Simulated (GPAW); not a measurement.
## MoSe2: what the settings do to the optical spectrum

How far do the settings move the optical read-outs of MoSe2? The cell comes from an older database entry, whose edges can differ from later determinations, mostly by under a per cent.

Calculated with GPAW 26.7.0; DFT, PBE, plane-wave PAW (GPAW data sets), scalar-relativistic, RPA, optical limit.

The database entry behind the starting cell has ideal inner coordinates that were not refined, so it need not match the best structure at ambient conditions.

### Step 1. The structure

The structure is hexagonal, space group P6_3/mmc (No. 194). The conventional cell has a = 3.288 Å, b = 3.288 Å, c = 12.900 Å, α = 90.00°, β = 90.00°, γ = 120.00°. Nearest to Mo lie 6 Se at 2.49 Å. Nearest to Se lie 3 Mo at 2.49 Å. Farther neighbours and most contacts between anions are not listed.

As a file:

```xyz
6
Lattice="3.2880 0.0000 0.0000 -1.6440 2.8475 0.0000 0.0000 0.0000 12.9000" Properties=species:S:1:pos:R:3 pbc="T T T"
Mo    1.6440    0.9492    9.6750
Mo    0.0000    1.8983    3.2250
Se    1.6440    0.9492    4.8375
Se    0.0000    1.8983   11.2875
Se    1.6440    0.9492    1.6125
Se    0.0000    1.8983    8.0625
```

### Step 2. Spectrum

With the density converged, the vertical transitions are summed over the zone.

df.py reads:

```python
from gpaw.response.df import DielectricFunction

df = DielectricFunction('full.gpw', frequencies={'type': 'nonlinear', 'domega0': 0.03, 'omega2': 8},
                        ecut=50,
                        eta=0.15,
                        nbands=80,
                        eshift=0.4,
                        txt='df.txt')
for direction in ['x', 'z']:
    df.get_dielectric_function(xc='RPA', direction=direction, filename=f'df_{direction}.csv')
```

Command:

```
$ OMP_NUM_THREADS=1 python df.py
```

Numbers of over 12 decimals in the logs are rounded to 6 here.

The program printed:

```text
Using integrator: PointIntegrator
NonLinearFrequencyDescriptor(from 0.000 to 89.005 eV, 530 points)
Nonperiodic BCs:  [False False False]
Using integrator: PointIntegrator
NonLinearFrequencyDescriptor(from 0.000 to 89.005 eV, 530 points)
Nonperiodic BCs:  [False False False]

Calculating chi0 body with:
    Ground state adapter containing:
    Number of spins: 1
    Number of kpoints: 432
    Number of irreducible kpoints: 50
    Number of completely occupied states: 26
    Number of partially occupied states: 26

    Linear response parametrization:
    q_c: [0.0, 0.0, 0.0]
[...]
Calculating chi0 optical extensions with:
    Ground state adapter containing:
    Number of spins: 1
    Number of kpoints: 432
    Number of irreducible kpoints: 50
    Number of completely occupied states: 26
    Number of partially occupied states: 26

    Linear response parametrization:
    Number of frequency points: 530
    Planewave cutoff: 50.0
    Number of bands: 80
    Number of planewaves: 81
    Broadening (eta): 0.15
Integrating chi0 head and wings.

Symmetries of q_c:
    Direct symmetries (Uq -> q): 12
    Indirect symmetries (TUq -> q): 0
In total 12 allowed symmetries.

50 groups of equivalent kpoints. 88.425926% reduction.

Integral kind: spectral function wings
```

It took 76 s on 1 thread of Arm Neoverse V1, shared host; peak memory 0.44 GiB.

This step gave:

```
electronic dielectric constant ε∞, mean over x, y and z (by symmetry where fewer were run) : 11.05
main peak of Im epsilon, first axis                                                        : 3.191 eV
```

The Im ε has structure finer than the step of the table below, so its rows give means over 0.5 eV, whole bins alone (the curve runs from 0 to 14.0 eV). Peaks (eV: height): E ∥ x 3.18: 21.9; E ∥ z 2.86: 6.38, 7.79: 5.50, 9.89: 7.26.

Values under the direct gap are tails of Lorentzian lines. Table of Im ε by photon energy; means over each step:

| photon energy (eV) | E ∥ x | E ∥ z |
| --- | --- | --- |
| 0.5 | 0.164 | 0.0373 |
| 1.0 | 0.418 | 0.0872 |
| 1.5 | 1.31 | 0.179 |
| 2.0 | 4.56 | 0.468 |
| 2.5 | 9.93 | 2.73 |
| 3.0 | 19.5 | 5.41 |
| 3.5 | 18.7 | 4.04 |
| 4.0 | 15.4 | 3.58 |
| 4.5 | 13.9 | 3.11 |
| 5.0 | 11.9 | 2.57 |
| 5.5 | 9.68 | 2.75 |
| 6.0 | 7.71 | 2.77 |
| 6.5 | 6.96 | 3.10 |
| 7.0 | 5.07 | 3.31 |
| 7.5 | 3.75 | 4.50 |
| 8.0 | 2.86 | 4.97 |
| 8.5 | 2.27 | 3.93 |
| 9.0 | 2.71 | 5.07 |
| 9.5 | 3.26 | 6.68 |
| 10.0 | 4.04 | 6.79 |
| 10.5 | 4.14 | 5.75 |
| 11.0 | 4.01 | 5.57 |
| 11.5 | 3.55 | 5.17 |
| 12.0 | 2.81 | 4.34 |
| 12.5 | 2.32 | 3.47 |
| 13.0 | 2.14 | 2.72 |
| 13.5 | 2.01 | 2.05 |

### Step 3. Scissors of 0.8 eV

A scissors shift moves all empty bands up rigidly, as a cheap stand-in for the quasiparticle correction.

Edit df.py of step 2 so:

```diff
@@ -6,3 +6,3 @@
                         nbands=80,
-                        eshift=0.4,
+                        eshift=0.8,
                         txt='df.txt')
```

Command:

```
$ OMP_NUM_THREADS=1 python df.py
```

The program printed:

```text
Using integrator: PointIntegrator
NonLinearFrequencyDescriptor(from 0.000 to 89.005 eV, 530 points)
Nonperiodic BCs:  [False False False]
Using integrator: PointIntegrator
NonLinearFrequencyDescriptor(from 0.000 to 89.005 eV, 530 points)
Nonperiodic BCs:  [False False False]

Calculating chi0 body with:
    Ground state adapter containing:
    Number of spins: 1
    Number of kpoints: 432
    Number of irreducible kpoints: 50
    Number of completely occupied states: 26
    Number of partially occupied states: 26

    Linear response parametrization:
    q_c: [0.0, 0.0, 0.0]
[...]
Calculating chi0 optical extensions with:
    Ground state adapter containing:
    Number of spins: 1
    Number of kpoints: 432
    Number of irreducible kpoints: 50
    Number of completely occupied states: 26
    Number of partially occupied states: 26

    Linear response parametrization:
    Number of frequency points: 530
    Planewave cutoff: 50.0
    Number of bands: 80
    Number of planewaves: 81
    Broadening (eta): 0.15
Integrating chi0 head and wings.

Symmetries of q_c:
    Direct symmetries (Uq -> q): 12
    Indirect symmetries (TUq -> q): 0
In total 12 allowed symmetries.

50 groups of equivalent kpoints. 88.425926% reduction.

Integral kind: spectral function wings
```

The job ended after 76 s (1 thread; peak memory 0.42 GiB).

Read-outs, printed or worked out from the files:

* electronic dielectric constant ε∞, mean over x, y and z (by symmetry where fewer were run): 10.17
* main peak of Im epsilon, first axis: 3.591 eV

The runs together, line E ∥ x. Im ε, E ∥ x against photon energy; read off at these points:

| photon energy (eV) | base run | scissors of 0.8 eV |
| --- | --- | --- |
| 0.00 | 0 | 0 |
| 0.50 | 0.161 | 0.109 |
| 1.00 | 0.404 | 0.252 |
| 1.50 | 1.12 | 0.518 |
| 2.00 | 4.03 | 1.58 |
| 2.50 | 9.10 | 5.12 |
| 3.00 | 19.6 | 11.1 |
| 3.18 | 21.9 | 16.1 |
| 3.50 | 18.4 | 21.3 |
| 3.59 | 17.9 | 21.9 |
| 4.00 | 15.2 | 17.9 |
| 4.50 | 13.6 | 15.5 |
| 5.00 | 12.0 | 13.9 |
| 5.50 | 9.66 | 11.0 |
| 6.00 | 7.45 | 9.19 |
| 6.50 | 7.15 | 7.34 |
| 7.00 | 4.85 | 6.96 |
| 7.50 | 3.60 | 4.71 |
| 8.00 | 2.80 | 3.68 |
| 8.50 | 2.31 | 2.60 |
| 9.00 | 2.79 | 2.29 |
| 9.50 | 3.20 | 2.85 |
| 10.00 | 4.16 | 3.43 |
| 10.50 | 4.36 | 4.21 |
| 11.00 | 4.06 | 4.08 |
| 11.50 | 3.63 | 4.16 |
| 12.00 | 2.89 | 3.21 |
| 12.50 | 2.35 | 2.75 |
| 13.00 | 2.14 | 2.22 |
| 13.50 | 2.03 | 2.30 |

ε∞ goes from 11.0 to 10.2 and the main peak goes from 3.19 to 3.59 eV, at about the same cost.

### Step 4. Scissors of 1.2 eV

The gap is opened by hand; the transitions move up and the static response falls.

Edit df.py of step 3 so:

```diff
@@ -6,3 +6,3 @@
                         nbands=80,
-                        eshift=0.8,
+                        eshift=1.2,
                         txt='df.txt')
```

Command:

```
$ OMP_NUM_THREADS=1 python df.py
```

The program printed:

```text
Using integrator: PointIntegrator
NonLinearFrequencyDescriptor(from 0.000 to 89.005 eV, 530 points)
Nonperiodic BCs:  [False False False]
Using integrator: PointIntegrator
NonLinearFrequencyDescriptor(from 0.000 to 89.005 eV, 530 points)
Nonperiodic BCs:  [False False False]

Calculating chi0 body with:
    Ground state adapter containing:
    Number of spins: 1
    Number of kpoints: 432
    Number of irreducible kpoints: 50
    Number of completely occupied states: 26
    Number of partially occupied states: 26

    Linear response parametrization:
    q_c: [0.0, 0.0, 0.0]
[...]
Calculating chi0 optical extensions with:
    Ground state adapter containing:
    Number of spins: 1
    Number of kpoints: 432
    Number of irreducible kpoints: 50
    Number of completely occupied states: 26
    Number of partially occupied states: 26

    Linear response parametrization:
    Number of frequency points: 530
    Planewave cutoff: 50.0
    Number of bands: 80
    Number of planewaves: 81
    Broadening (eta): 0.15
Integrating chi0 head and wings.

Symmetries of q_c:
    Direct symmetries (Uq -> q): 12
    Indirect symmetries (TUq -> q): 0
In total 12 allowed symmetries.

50 groups of equivalent kpoints. 88.425926% reduction.

Integral kind: spectral function wings
```

Elapsed: 77 s, on 1 thread; peak memory 0.43 GiB.

Read-outs, printed or worked out from the files:

| Quantity | Value |
| --- | --- |
| electronic dielectric constant ε∞, mean over x, y and z (by symmetry where fewer were run) | 9.460 |
| main peak of Im epsilon, first axis | 3.991 eV |

The runs together, line E ∥ x. The Im ε, E ∥ x by photon energy; read off at these points:

| photon energy (eV) | base run | scissors of 1.2 eV |
| --- | --- | --- |
| 0.00 | 0 | 0 |
| 0.50 | 0.161 | 0.0778 |
| 1.00 | 0.404 | 0.174 |
| 1.50 | 1.12 | 0.321 |
| 2.00 | 4.03 | 0.634 |
| 2.50 | 9.10 | 2.34 |
| 3.00 | 19.6 | 6.87 |
| 3.18 | 21.9 | 7.93 |
| 3.50 | 18.4 | 13.7 |
| 4.00 | 15.2 | 21.9 |
| 4.50 | 13.6 | 16.7 |
| 5.00 | 12.0 | 15.6 |
| 5.50 | 9.66 | 13.6 |
| 6.00 | 7.45 | 10.5 |
| 6.50 | 7.15 | 8.96 |
| 7.00 | 4.85 | 7.27 |
| 7.50 | 3.60 | 6.54 |
| 8.00 | 2.80 | 4.53 |
| 8.50 | 2.31 | 3.67 |
| 9.00 | 2.79 | 2.40 |
| 9.50 | 3.20 | 2.27 |
| 10.00 | 4.16 | 2.91 |
| 10.50 | 4.36 | 3.62 |
| 11.00 | 4.06 | 4.12 |
| 11.50 | 3.63 | 3.82 |
| 12.00 | 2.89 | 4.15 |
| 12.50 | 2.35 | 2.89 |
| 13.00 | 2.14 | 2.65 |
| 13.50 | 2.03 | 2.03 |

ε∞ goes from 11.0 to 9.46 and the main peak goes from 3.19 to 3.99 eV, at about the same cost.

### Step 5. Scissors of 1.6 eV

Edit df.py of step 4 so:

```diff
@@ -6,3 +6,3 @@
                         nbands=80,
-                        eshift=1.2,
+                        eshift=1.6,
                         txt='df.txt')
```

Command:

```
$ OMP_NUM_THREADS=1 python df.py
```

The program printed:

```text
Using integrator: PointIntegrator
NonLinearFrequencyDescriptor(from 0.000 to 89.005 eV, 530 points)
Nonperiodic BCs:  [False False False]
Using integrator: PointIntegrator
NonLinearFrequencyDescriptor(from 0.000 to 89.005 eV, 530 points)
Nonperiodic BCs:  [False False False]

Calculating chi0 body with:
    Ground state adapter containing:
    Number of spins: 1
    Number of kpoints: 432
    Number of irreducible kpoints: 50
    Number of completely occupied states: 26
    Number of partially occupied states: 26

    Linear response parametrization:
    q_c: [0.0, 0.0, 0.0]
[...]
Calculating chi0 optical extensions with:
    Ground state adapter containing:
    Number of spins: 1
    Number of kpoints: 432
    Number of irreducible kpoints: 50
    Number of completely occupied states: 26
    Number of partially occupied states: 26

    Linear response parametrization:
    Number of frequency points: 530
    Planewave cutoff: 50.0
    Number of bands: 80
    Number of planewaves: 81
    Broadening (eta): 0.15
Integrating chi0 head and wings.

Symmetries of q_c:
    Direct symmetries (Uq -> q): 12
    Indirect symmetries (TUq -> q): 0
In total 12 allowed symmetries.

50 groups of equivalent kpoints. 88.425926% reduction.

Integral kind: spectral function wings
```

Run time: 75 s. Hardware: 1 thread; peak memory 0.42 GiB.

Numbers from this step:

* electronic dielectric constant ε∞, mean over x, y and z (by symmetry where fewer were run): 8.864
* main peak of Im epsilon, first axis: 4.392 eV

The runs together, line E ∥ x. The Im ε, E ∥ x by photon energy; read off at these points:

| photon energy (eV) | base run | scissors of 1.6 eV |
| --- | --- | --- |
| 0.00 | 0 | 0 |
| 0.50 | 0.161 | 0.0581 |
| 1.00 | 0.404 | 0.126 |
| 1.50 | 1.12 | 0.221 |
| 2.00 | 4.03 | 0.382 |
| 2.50 | 9.10 | 0.768 |
| 3.00 | 19.6 | 3.25 |
| 3.18 | 21.9 | 3.99 |
| 3.50 | 18.4 | 7.86 |
| 4.00 | 15.2 | 16.6 |
| 4.38 | 13.8 | 22.0 |
| 4.50 | 13.6 | 21.2 |
| 5.00 | 12.0 | 15.5 |
| 5.50 | 9.66 | 14.8 |
| 6.00 | 7.45 | 13.3 |
| 6.50 | 7.15 | 10.5 |
| 7.00 | 4.85 | 8.63 |
| 7.50 | 3.60 | 7.12 |
| 8.00 | 2.80 | 5.95 |
| 8.50 | 2.31 | 4.10 |
| 9.00 | 2.79 | 3.43 |
| 9.50 | 3.20 | 2.26 |
| 10.00 | 4.16 | 2.41 |
| 10.50 | 4.36 | 3.00 |
| 11.00 | 4.06 | 3.78 |
| 11.50 | 3.63 | 4.15 |
| 12.00 | 2.89 | 3.80 |
| 12.50 | 2.35 | 4.09 |
| 13.00 | 2.14 | 2.84 |
| 13.50 | 2.03 | 2.58 |

ε∞ goes from 11.0 to 8.86 and the main peak goes from 3.19 to 4.39 eV, at about the same cost.

### Step 6. Scissors of 2 eV

Edit df.py of step 5 so:

```diff
@@ -6,3 +6,3 @@
                         nbands=80,
-                        eshift=1.6,
+                        eshift=2.0,
                         txt='df.txt')
```

Command:

```
$ OMP_NUM_THREADS=1 python df.py
```

The program printed:

```text
Using integrator: PointIntegrator
NonLinearFrequencyDescriptor(from 0.000 to 89.005 eV, 530 points)
Nonperiodic BCs:  [False False False]
Using integrator: PointIntegrator
NonLinearFrequencyDescriptor(from 0.000 to 89.005 eV, 530 points)
Nonperiodic BCs:  [False False False]

Calculating chi0 body with:
    Ground state adapter containing:
    Number of spins: 1
    Number of kpoints: 432
    Number of irreducible kpoints: 50
    Number of completely occupied states: 26
    Number of partially occupied states: 26

    Linear response parametrization:
    q_c: [0.0, 0.0, 0.0]
[...]
Calculating chi0 optical extensions with:
    Ground state adapter containing:
    Number of spins: 1
    Number of kpoints: 432
    Number of irreducible kpoints: 50
    Number of completely occupied states: 26
    Number of partially occupied states: 26

    Linear response parametrization:
    Number of frequency points: 530
    Planewave cutoff: 50.0
    Number of bands: 80
    Number of planewaves: 81
    Broadening (eta): 0.15
Integrating chi0 head and wings.

Symmetries of q_c:
    Direct symmetries (Uq -> q): 12
    Indirect symmetries (TUq -> q): 0
In total 12 allowed symmetries.

50 groups of equivalent kpoints. 88.425926% reduction.

Integral kind: spectral function wings
```

Run time: 75 s. Hardware: 1 thread; peak memory 0.41 GiB.

Numbers from this step:

| Property | Result |
| --- | --- |
| electronic dielectric constant ε∞, mean over x, y and z (by symmetry where fewer were run) | 8.357 |
| main peak of Im epsilon, first axis | 4.790 eV |

The runs together, line E ∥ x. The Im ε, E ∥ x by photon energy; read off at these points:

| photon energy (eV) | base run | scissors of 2 eV |
| --- | --- | --- |
| 0.00 | 0 | 0 |
| 0.50 | 0.161 | 0.0448 |
| 1.00 | 0.404 | 0.0959 |
| 1.50 | 1.12 | 0.162 |
| 2.00 | 4.03 | 0.262 |
| 2.50 | 9.10 | 0.444 |
| 3.00 | 19.6 | 0.946 |
| 3.18 | 21.9 | 1.52 |
| 3.50 | 18.4 | 3.78 |
| 4.00 | 15.2 | 8.07 |
| 4.50 | 13.6 | 18.4 |
| 4.79 | 13.2 | 22.0 |
| 5.00 | 12.0 | 19.8 |
| 5.50 | 9.66 | 15.3 |
| 6.00 | 7.45 | 13.7 |
| 6.50 | 7.15 | 13.0 |
| 7.00 | 4.85 | 10.3 |
| 7.50 | 3.60 | 7.96 |
| 8.00 | 2.80 | 7.16 |
| 8.50 | 2.31 | 5.37 |
| 9.00 | 2.79 | 3.76 |
| 9.50 | 3.20 | 3.11 |
| 10.00 | 4.16 | 2.25 |
| 10.50 | 4.36 | 2.63 |
| 11.00 | 4.06 | 3.08 |
| 11.50 | 3.63 | 3.97 |
| 12.00 | 2.89 | 4.36 |
| 12.50 | 2.35 | 3.93 |
| 13.00 | 2.14 | 3.97 |
| 13.50 | 2.03 | 2.94 |

ε∞ goes from 11.0 to 8.36 and the main peak goes from 3.19 to 4.79 eV, at about the same cost.

### Step 7. The ladder

Times are for 1 thread of Arm Neoverse V1, shared host. The series side by side:

| no. | run | electronic dielectric constant ε∞, mean over x, y and z (by symmetry where fewer were run) | main peak of Im epsilon, first axis (eV) | time | memory (GiB) |
| --- | --- | --- | --- | --- | --- |
| 1 | scissors | 11.05 | 3.191 | 76 s | 0.44 |
| 2 | scissors of 0.8 eV | 10.17 | 3.591 | 76 s | 0.42 |
| 3 | scissors of 1.2 eV | 9.460 | 3.991 | 77 s | 0.43 |
| 4 | scissors of 1.6 eV | 8.864 | 4.392 | 75 s | 0.42 |
| 5 | scissors of 2 eV | 8.357 | 4.790 | 75 s | 0.41 |

### Step 8. Results

- electronic dielectric constant ε∞, mean over x, y and z (by symmetry where fewer were run) (RPA): 11.0
- main peak of Im epsilon, first axis: 3.19 eV

What this shows: ε∞ moves most in “scissors of 2 eV” (-24 %), “scissors of 1.6 eV” (-20 %) and “scissors of 1.2 eV” (-14 %). Local fields change the static value along x from 14.14 to 13.46 (-5 %). Across the runs of step 7 the electronic dielectric constant ε∞, mean over x, y and z (by symmetry where fewer were run) runs from 8.36 (scissors of 2 eV) to 11.0 (scissors). Excitons and phonon-assisted transitions are missing. The sum runs over mesh points, so small or evenly spaced maxima can still be ripples of the mesh. In this version of GPAW the matrix elements of the optical limit are incomplete, which can lower ε − 1 by up to a tenth where first-row anions or d states rule, and shift it by more in d metals.

[Machine, clock and banner lines and Python warnings are left out of the logs.]

[Logs are printed without paths, hosts, clocks, repeated set-up lines and the standing remarks that a program may print on its own settings, such as how far it seeks lower states.]

[Hosts, paths, dates, database ids (printed as entryN), source tags and the programs' standing remarks are cut or masked in the printed files.]
